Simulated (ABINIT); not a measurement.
## Beyond one shot: SnS (Pnma)

How far does self-consistency move the gap of SnS (Pnma)?

Calculated with ABINIT 10.8.3; PBE and many-body steps on it, plane waves.

**What was measured.**

- Gap 1.16 eV: fundamental indirect gap E0 (VBM on Gamma-X to CBM on Gamma-Y); x-polarised optical absorption, Tauc plot; 20 K; bulk crystal (exfoliated Bridgman single crystal, intrinsic p-type) (“Linear dichroism of the optical properties of SnS and SnSe van der Waals crystals”, 2024, arxiv:2409.17412).

- Gap 1.48 eV: direct optical gap for light polarized along armchair (y), Gamma-Y valley, Tauc plot; polarized reflection/transmission, direct Tauc plot; 300 K; bulk crystal (“Accessing valley degree of freedom in bulk Tin(II) sulfide at room temperature”, 2018, pmc:5899090).

- Gap 1.07 eV: experimental band gap of bulk SnS, quoted; ceramic (bulk SnS from earlier work) (quoted in “Enhanced Thermoelectric Performance of Tin(II) Sulfide Thin Films Prepared by Aerosol Assisted Chemical Vapor Deposition”, 2023, pmc:10131136).

- Gap 1.29 eV: direct gap from Tauc plot, p-type film, Tsub 333 C; UV-Vis-IR transmittance, Tauc plot; film (RF-sputtered Cl-containing p-type film without S plasma, 190 nm) on SiO2 glass (“n-type electrical conduction in SnS thin films”, 2021, arxiv:2107.05280).

- Gap 1.05 eV: indirect optical gap; diffuse reflectance UV-Vis spectroscopy; ceramic (sintered textured pellet) (“Topotactic anion-exchange in thermoelectric nanostructured layered tin chalcogenides with reduced selenium content”, 2018, pmc:5939836).

This is a selection; 5 further reports are not listed.

Most raw output is cut from this account.

**1. Set-up**

Symmetry: Pnma, No. 62, orthorhombic system. Conventional cell: a = 11.200 Å, b = 3.987 Å, c = 4.334 Å, α = 90.00°, β = 90.00°, γ = 90.00°. Sn has 3 S at 2.63 to 2.67 Å nearest. Nearest to S lie 3 Sn at 2.63 to 2.67 Å. Farther neighbours and most contacts between anions are not listed.

The cell and positions come from the Crystallography Open Database and are kept as given unless a step says otherwise.

**2. Empty states on the mesh, 1×4×4 mesh, 257 bands**

This step: ABINIT 10.8.3; DFT, PBE, plane waves, norm-conserving pseudopotentials.

The sums over transitions need many empty states on a uniform mesh; this step solves for them.

run.abi reads:

```
acell 3*1.0 Angstrom
rprim 
  11.200000000000 0.000000000000 0.000000000000
  0.000000000000 3.987000000000 0.000000000000
  0.000000000000 0.000000000000 4.334000000000
ntypat 2
znucl 50 16
natom 8
typat 1 1 1 1 2 2 2 2
xred 
  0.119400000000 0.250000000000 0.119800000000
  0.380600000000 0.750000000000 0.619800000000
  0.619400000000 0.250000000000 0.380200000000
  0.880600000000 0.750000000000 0.880200000000
  0.850800000000 0.250000000000 0.479300000000
  0.649200000000 0.750000000000 0.979300000000
  0.350800000000 0.250000000000 0.020700000000
  0.149200000000 0.750000000000 0.520700000000
pp_dirpath "pseudos"
pseudos "Sn.upf, S.upf"
ecut 38
ngkpt 1 4 4
nshiftk 1
shiftk 0 0 0
kptopt 1
chksymbreak 0
iscf -2
irdden 1
istwfk *1
nband 257
nbdbuf 22
tolwfr 1e-09
nstep 60
prtvol 0
indata_prefix "in"
outdata_prefix "out"
tmpdata_prefix "tmp"
```

On the command line:

```bash
OMP_NUM_THREADS=1 mpirun -n 24 abinit run.abi > log
```

The job ended after 7.3 min (24 MPI ranks of Arm Neoverse N1, shared host; peak memory 2.5 GiB; 2.9 h of CPU time).

Numbers from this step:

```
gap                                                           : 1.028 eV
k of the valence top                                          : 0, 0, 0.5
k of the conduction bottom                                    : 0, 0, 0
least direct gap                                              : 1.418 eV
k points computed                                             : 9
lowest point of the top converged band, above the valence top : 45.75 eV
```

On this mesh the gap is 1.028 eV.

The density comes from a self-consistent run that is not shown.

**3. Screening, 1×4×4 mesh, 235 bands, screening to 106.1 eV**

The RPA dielectric matrix is built and inverted for each q.

This step: RPA screening on PBE, plane waves, norm-conserving pseudopotentials.

Changes to run.abi since step 2:

```diff
@@ -26,10 +26,11 @@
 chksymbreak 0
-iscf -2
-irdden 1
 istwfk *1
-nband 257
-nbdbuf 22
-tolwfr 1e-09
-nstep 60
-prtvol 0
+occopt 1
+irdwfk 1
+optdriver 3
+nband 235
+ecuteps 3.9
+inclvkb 2
+awtr 1
+symchi 1
 indata_prefix "in"
```

Run time: 8 min. Hardware: 24 MPI ranks; peak memory 22 GiB.

Numbers from this step:

```
ε∞ with local fields, on this mesh, along the program's q direction : 13.15
the same without local fields                                       : 15.04
plasma frequency                                                    : 28.25 eV
plane waves in the screening matrix                                 : 487
```

Local fields lower ε∞ by 13 %. On a Γ-centred mesh this coarse the value itself is usually too large, while a short band sum pulls it down.

**4. G0W0**

The self-energy is evaluated for the states that the input lists, and the levels follow from it, in one-shot runs by the linearised quasiparticle equation.

This step: G0W0 on PBE, plane waves, norm-conserving pseudopotentials.

Changes to run.abi since step 3:

```diff
@@ -29,8 +29,19 @@
 irdwfk 1
-optdriver 3
+optdriver 4
 nband 235
+gwcalctyp 0
+ecutsigx 38
+symsigma 1
+nkptgw 3
+kptgw 
+  0.0000000000 0.0000000000 0.5000000000
+  0.0000000000 0.0000000000 0.0000000000
+  0.0000000000 0.2500000000 0.0000000000
+bdgw 
+  55 58
+  55 58
+  55 58
 ecuteps 3.9
-inclvkb 2
-awtr 1
-symchi 1
+irdscr 1
+ppmodel 1
 indata_prefix "in"
```

Wall time 50 s (24 MPI ranks); peak memory 12 GiB.

This step gave:

```
G0W0 gap on the points computed              : 1.326 eV
starting gap on the mesh                     : 1.028 eV
k of the valence top                         : 0, 0, 0.5
k of the conduction bottom                   : 0, 0, 0
Z at the valence top                         : 0.787
Z at the conduction bottom                   : 0.8
least direct G0W0 gap on the computed points : 1.701 eV
```

The gap on the mesh goes from 1.03 eV to 1.33 eV, a correction of +0.30 eV.

**5. evGW0, cycle 1**

This step: evGW0 on PBE, plane waves, norm-conserving pseudopotentials.

Changes to run.abi since step 4:

```diff
@@ -31,14 +31,26 @@
 nband 235
-gwcalctyp 0
+gwcalctyp 10
 ecutsigx 38
 symsigma 1
-nkptgw 3
+nkptgw 9
 kptgw 
-  0.0000000000 0.0000000000 0.5000000000
   0.0000000000 0.0000000000 0.0000000000
   0.0000000000 0.2500000000 0.0000000000
+  0.0000000000 0.5000000000 0.0000000000
+  0.0000000000 0.0000000000 0.2500000000
+  0.0000000000 0.2500000000 0.2500000000
+  0.0000000000 0.5000000000 0.2500000000
+  0.0000000000 0.0000000000 0.5000000000
+  0.0000000000 0.2500000000 0.5000000000
+  0.0000000000 0.5000000000 0.5000000000
 bdgw 
-  55 58
-  55 58
-  55 58
+  41 64
+  41 64
+  41 64
+  41 64
+  41 64
+  41 64
+  41 64
+  41 64
+  41 64
 ecuteps 3.9
```

Elapsed: 13 min, on 24 MPI ranks; peak memory 40 GiB.

This step gave:

* quasiparticle gap on the mesh: 1.400 eV
* gap of the density functional on the mesh: 1.028 eV
* k of the valence top: 0, 0, 0.5
* k of the conduction bottom: 0, 0, 0
* Z at the valence top: 0.787
* Z at the conduction bottom: 0.8
* least direct quasiparticle gap on the computed points: 1.774 eV

Against G0W0 in ABINIT (1×4×4 mesh, 235 bands, screening to 106.1 eV, Godby-Needs plasmon pole), the gap moves by +0.074 eV. This first cycle still uses the starting levels; it takes the full correction, at all points of the mesh, and its linearised value is 1.326 eV.

**6. evGW0, cycle 2**

The corrected levels of the last cycle go back in.

Changes to run.abi since step 5:

```diff
@@ -58,2 +58,3 @@
 ppmodel 1
+irdqps 1
 indata_prefix "in"
```

The job ended after 12 min (24 MPI ranks; peak memory 40 GiB; 4.9 h of CPU time).

Numbers from this step:

```yaml
quasiparticle_gap_on_the_mesh: 1.362 eV
gap_of_the_density_functional_on_the_mesh: 1.028 eV
k_of_the_valence_top: 0, 0, 0.5
k_of_the_conduction_bottom: 0, 0, 0
least_direct_quasiparticle_gap_on_the_computed_points: 1.739 eV
```

Against the cycle before, the gap moves by −0.038 eV.

**7. evGW0, cycle 3**

run.abi is that of step 6.

Run time: 12 min. Hardware: 24 MPI ranks; peak memory 40 GiB.

Numbers from this step:

| Quantity | Value |
| --- | --- |
| quasiparticle gap on the mesh | 1.366 eV |
| gap of the density functional on the mesh | 1.028 eV |
| k of the valence top | 0, 0, 0.5 |
| k of the conduction bottom | 0, 0, 0 |
| least direct quasiparticle gap on the computed points | 1.741 eV |

Against the cycle before, the gap moves by +0.004 eV.

**8. Screening, 1×4×4 mesh, 235 bands, screening to 106.1 eV**

This step: RPA screening on PBE, plane waves, norm-conserving pseudopotentials.

run.abi reads:

```
acell 3*1.0 Angstrom
rprim 
  11.200000000000 0.000000000000 0.000000000000
  0.000000000000 3.987000000000 0.000000000000
  0.000000000000 0.000000000000 4.334000000000
ntypat 2
znucl 50 16
natom 8
typat 1 1 1 1 2 2 2 2
xred 
  0.119400000000 0.250000000000 0.119800000000
  0.380600000000 0.750000000000 0.619800000000
  0.619400000000 0.250000000000 0.380200000000
  0.880600000000 0.750000000000 0.880200000000
  0.850800000000 0.250000000000 0.479300000000
  0.649200000000 0.750000000000 0.979300000000
  0.350800000000 0.250000000000 0.020700000000
  0.149200000000 0.750000000000 0.520700000000
pp_dirpath "pseudos"
pseudos "Sn.upf, S.upf"
ecut 38
ngkpt 1 4 4
nshiftk 1
shiftk 0 0 0
kptopt 1
chksymbreak 0
istwfk *1
occopt 1
irdwfk 1
optdriver 3
nband 235
ecuteps 3.9
inclvkb 2
awtr 1
symchi 1
gwcalctyp 10
mbpt_sciss 0.513 eV
nqptdm 1
qptdm 
  0 0 0
indata_prefix "in"
outdata_prefix "out"
tmpdata_prefix "tmp"
```

Wall time 2.7 min (24 MPI ranks); peak memory 22 GiB.

This step gave:

```
ε∞ with local fields, on this mesh, along the program's q direction : 11.44
the same without local fields                                       : 12.95
plasma frequency                                                    : 28.25 eV
plane waves in the screening matrix                                 : 487
```

This screening uses the functional's bands under a rigid shift, the mean opening of the cycle before.

**9. Screening, 1×4×4 mesh, 235 bands, screening to 106.1 eV**

This step: RPA screening on PBE from quasiparticle energies, plane waves, norm-conserving pseudopotentials.

Changes to run.abi since step 8:

```diff
@@ -35,7 +35,14 @@
 symchi 1
+irdqps 1
 gwcalctyp 10
-mbpt_sciss 0.513 eV
-nqptdm 1
+nqptdm 8
 qptdm 
-  0 0 0
+  0.0000000000 0.2500000000 0.0000000000
+  0.0000000000 0.5000000000 0.0000000000
+  0.0000000000 0.0000000000 0.2500000000
+  0.0000000000 0.2500000000 0.2500000000
+  0.0000000000 0.5000000000 0.2500000000
+  0.0000000000 0.0000000000 0.5000000000
+  0.0000000000 0.2500000000 0.5000000000
+  0.0000000000 0.5000000000 0.5000000000
 indata_prefix "in"
```

mrgscr.stdin reads:

```
2
merged
q0_SCR
out_SCR
1
```

On the command line:

```bash
OMP_NUM_THREADS=1 mpirun -n 24 abinit run.abi > log; mrgscr < mrgscr.stdin
```

Wall time 4.4 min (24 MPI ranks); peak memory 20 GiB; 1.7 h of CPU time.

This step gave:

```yaml
plasma_frequency: 28.25 eV
plane_waves_in_the_screening_matrix: 487
```

This screening reads the quasiparticle levels of the cycle before.

**10. evGW, cycle 1**

This step: evGW on PBE, plane waves, norm-conserving pseudopotentials.

Changes to run.abi since step 9:

```diff
@@ -29,12 +29,10 @@
 irdwfk 1
-optdriver 3
+optdriver 4
 nband 235
-ecuteps 3.9
-inclvkb 2
-awtr 1
-symchi 1
-irdqps 1
 gwcalctyp 10
-nqptdm 8
-qptdm 
+ecutsigx 38
+symsigma 1
+nkptgw 9
+kptgw 
+  0.0000000000 0.0000000000 0.0000000000
   0.0000000000 0.2500000000 0.0000000000
@@ -47,2 +45,16 @@
   0.0000000000 0.5000000000 0.5000000000
+bdgw 
+  41 64
+  41 64
+  41 64
+  41 64
+  41 64
+  41 64
+  41 64
+  41 64
+  41 64
+ecuteps 3.9
+irdscr 1
+ppmodel 1
+irdqps 1
 indata_prefix "in"
```

On the command line:

```bash
OMP_NUM_THREADS=1 mpirun -n 24 abinit run.abi > log
```

Elapsed: 11 min, on 24 MPI ranks; peak memory 40 GiB.

Numbers from this step:

| Property | Result |
| --- | --- |
| quasiparticle gap on the mesh | 1.437 eV |
| gap of the density functional on the mesh | 1.028 eV |
| k of the valence top | 0, 0, 0.5 |
| k of the conduction bottom | 0, 0, 0 |
| least direct quasiparticle gap on the computed points | 1.815 eV |

Against G0W0 in ABINIT (1×4×4 mesh, 235 bands, screening to 106.1 eV, Godby-Needs plasmon pole), the gap moves by +0.111 eV.

**11. Screening, 1×4×4 mesh, 235 bands, screening to 106.1 eV**

This step: RPA screening on PBE, plane waves, norm-conserving pseudopotentials.

run.abi reads:

```
acell 3*1.0 Angstrom
rprim 
  11.200000000000 0.000000000000 0.000000000000
  0.000000000000 3.987000000000 0.000000000000
  0.000000000000 0.000000000000 4.334000000000
ntypat 2
znucl 50 16
natom 8
typat 1 1 1 1 2 2 2 2
xred 
  0.119400000000 0.250000000000 0.119800000000
  0.380600000000 0.750000000000 0.619800000000
  0.619400000000 0.250000000000 0.380200000000
  0.880600000000 0.750000000000 0.880200000000
  0.850800000000 0.250000000000 0.479300000000
  0.649200000000 0.750000000000 0.979300000000
  0.350800000000 0.250000000000 0.020700000000
  0.149200000000 0.750000000000 0.520700000000
pp_dirpath "pseudos"
pseudos "Sn.upf, S.upf"
ecut 38
ngkpt 1 4 4
nshiftk 1
shiftk 0 0 0
kptopt 1
chksymbreak 0
istwfk *1
occopt 1
irdwfk 1
optdriver 3
nband 235
ecuteps 3.9
inclvkb 2
awtr 1
symchi 1
gwcalctyp 10
mbpt_sciss 0.594 eV
nqptdm 1
qptdm 
  0 0 0
indata_prefix "in"
outdata_prefix "out"
tmpdata_prefix "tmp"
```

Elapsed: 3 min, on 24 MPI ranks; peak memory 22 GiB; 73 min of CPU time.

This step gave:

```yaml
eps_infinity_with_local_fields_on_this_mesh_along_the_program_s_q_direction: 11.22
the_same_without_local_fields: 12.68
plasma_frequency: 28.25 eV
plane_waves_in_the_screening_matrix: 487
```

This screening uses the functional's bands under a rigid shift, the mean opening of the cycle before.

**12. Screening, 1×4×4 mesh, 235 bands, screening to 106.1 eV**

This step: RPA screening on PBE from quasiparticle energies, plane waves, norm-conserving pseudopotentials.

Changes to run.abi since step 11:

```diff
@@ -35,7 +35,14 @@
 symchi 1
+irdqps 1
 gwcalctyp 10
-mbpt_sciss 0.594 eV
-nqptdm 1
+nqptdm 8
 qptdm 
-  0 0 0
+  0.0000000000 0.2500000000 0.0000000000
+  0.0000000000 0.5000000000 0.0000000000
+  0.0000000000 0.0000000000 0.2500000000
+  0.0000000000 0.2500000000 0.2500000000
+  0.0000000000 0.5000000000 0.2500000000
+  0.0000000000 0.0000000000 0.5000000000
+  0.0000000000 0.2500000000 0.5000000000
+  0.0000000000 0.5000000000 0.5000000000
 indata_prefix "in"
```

mrgscr.stdin is that of step 9.

On the command line:

```bash
OMP_NUM_THREADS=1 mpirun -n 24 abinit run.abi > log; mrgscr < mrgscr.stdin
```

It took 5.7 min on 24 MPI ranks; peak memory 20 GiB; 2.1 h of CPU time.

This step gave:

- plasma frequency: 28.25 eV
- plane waves in the screening matrix: 487

This screening reads the quasiparticle levels of the cycle before.

**13. evGW, cycle 2**

This step: evGW on PBE, plane waves, norm-conserving pseudopotentials.

Changes to run.abi since step 12:

```diff
@@ -29,12 +29,10 @@
 irdwfk 1
-optdriver 3
+optdriver 4
 nband 235
-ecuteps 3.9
-inclvkb 2
-awtr 1
-symchi 1
-irdqps 1
 gwcalctyp 10
-nqptdm 8
-qptdm 
+ecutsigx 38
+symsigma 1
+nkptgw 9
+kptgw 
+  0.0000000000 0.0000000000 0.0000000000
   0.0000000000 0.2500000000 0.0000000000
@@ -47,2 +45,16 @@
   0.0000000000 0.5000000000 0.5000000000
+bdgw 
+  41 64
+  41 64
+  41 64
+  41 64
+  41 64
+  41 64
+  41 64
+  41 64
+  41 64
+ecuteps 3.9
+irdscr 1
+ppmodel 1
+irdqps 1
 indata_prefix "in"
```

On the command line:

```bash
OMP_NUM_THREADS=1 mpirun -n 24 abinit run.abi > log
```

The job ended after 12 min (24 MPI ranks; peak memory 40 GiB).

Numbers from this step:

```yaml
quasiparticle_gap_on_the_mesh: 1.439 eV
gap_of_the_density_functional_on_the_mesh: 1.028 eV
k_of_the_valence_top: 0, 0, 0.5
k_of_the_conduction_bottom: 0, 0, 0
least_direct_quasiparticle_gap_on_the_computed_points: 1.817 eV
```

Against the cycle before, the gap moves by +0.002 eV.

**14. Side by side**

Times are wall times on 24 MPI ranks of Arm Neoverse N1, shared host, good to a factor of about two. A run's time includes the screening step that it read.

| run | mesh | bands | screening cutoff (eV) | DFT gap (eV) | gap on the mesh (eV) | direct (eV) | ε∞ used | time |
| --- | --- | --- | --- | --- | --- | --- | --- | --- |
| G0W0 | 1×4×4 | 235 | 106.1 | 1.028 | 1.326 | 1.701 | 13.15 | 8.8 min |
| evGW0, cycle 1 | 1×4×4 | 235 | 106.1 | 1.028 | 1.400 | 1.774 | 13.15 | 21 min |
| evGW0, cycle 2 | 1×4×4 | 235 | 106.1 | 1.028 | 1.362 | 1.739 | 13.15 | 20 min |
| evGW0, cycle 3 | 1×4×4 | 235 | 106.1 | 1.028 | 1.366 | 1.741 | 13.15 | 20 min |
| evGW, cycle 1 | 1×4×4 | 235 | 106.1 | 1.028 | 1.437 | 1.815 | 11.44 | 18 min |
| evGW, cycle 2 | 1×4×4 | 235 | 106.1 | 1.028 | 1.439 | 1.817 | 11.22 | 21 min |

**15. Outcome**

```json
{
  "G0W0": "1.326 eV",
  "evGW0, cycle 1": "1.400 eV",
  "evGW0, cycle 2": "1.362 eV",
  "evGW0, cycle 3": "1.366 eV",
  "evGW, cycle 1": "1.437 eV",
  "evGW, cycle 2": "1.439 eV",
  "known limits": "not at the basis limit; no spin-orbit coupling; coarse k mesh"
}
```

Only the bands that the input lists are updated; the others, empty or deep, keep the functional's energies or take a rigid shift. The evGW loop starts from the last levels of evGW0, so its cycles and time come on top of those. evGW0 ends at 1.37 eV, +0.04 eV from G0W0, after 3 cycles that took 37 min beside the first screening; the last moved the gap by 0.004 eV. evGW ends at 1.44 eV, +0.11 eV from G0W0, after 2 cycles that took 39 min beside the first screening; the last moved the gap by 0.002 eV. The first cycle of evGW0 takes the full correction, without the factor Z, so it overshoots the one-shot value. Against experiment, by evGW, cycle 2: the gap of 1.44 eV lies +0.28 eV from the measured 1.16 eV (indirect, 20 K, 2024); the direct gap of 1.82 eV lies +0.34 eV from the measured 1.48 eV (direct, 300 K, 2018); the gap of 1.44 eV lies +0.37 eV from the measured 1.07 eV (kind not stated, quoted 2023); the direct gap of 1.82 eV lies +0.53 eV from the measured 1.29 eV (direct, on SiO2 glass, 2021); the gap of 1.44 eV lies +0.39 eV from the measured 1.05 eV (indirect, 2018). An exciton line or allowed optical edge lies below the quasiparticle gap by the binding energy; a forbidden edge can push the onset above it. These are gaps on the mesh, at modest bands and cutoff. The calculation has static nuclei and no excitons; a measured gap holds zero-point and thermal motion, which mostly lowers it. Bands and cutoff are finite, so the gap is not at the basis limit. The miss can reach some tenths of an eV and take either sign; the mesh is an error of its own. A denser mesh or path gives a starting gap of 0.84 eV: the GW mesh misses a band edge, so its gaps are not the fundamental one. The 1×4×4 mesh is coarse for this cell, which bears on the long-range parts of exchange and screening. In the updated screening the q = 0 part is built from Kohn-Sham bands under a rigid shift, the other q from the quasiparticle levels. The many-body steps are scalar-relativistic: spin-orbit coupling is not in them.

[Paths, hosts, dates, memory and timing lines, banners, echoed tables and standing remarks are left out of the program output.]

[Logs are printed without paths, hosts, clocks, repeated set-up lines and the standing remarks that a program may print on its own settings, such as how far it seeks lower states.]

[Runs of the session that timed out or met a known fault of the program may be left out.]

[Hosts, paths, dates, database ids (printed as entryN), source tags and the programs' standing remarks are cut or masked in the printed files.]

[G0W0 gaps are taken among the corrected bands and points alone; a level outside them can change the order at an edge.]

[Where the unnamed code stands beside ABINIT at settings called matched, ABINIT's density can come from a denser mesh and the files from another edition; pairs whose starting gaps differed by over 0.03 eV were left out, so agreement reads better than it is.]
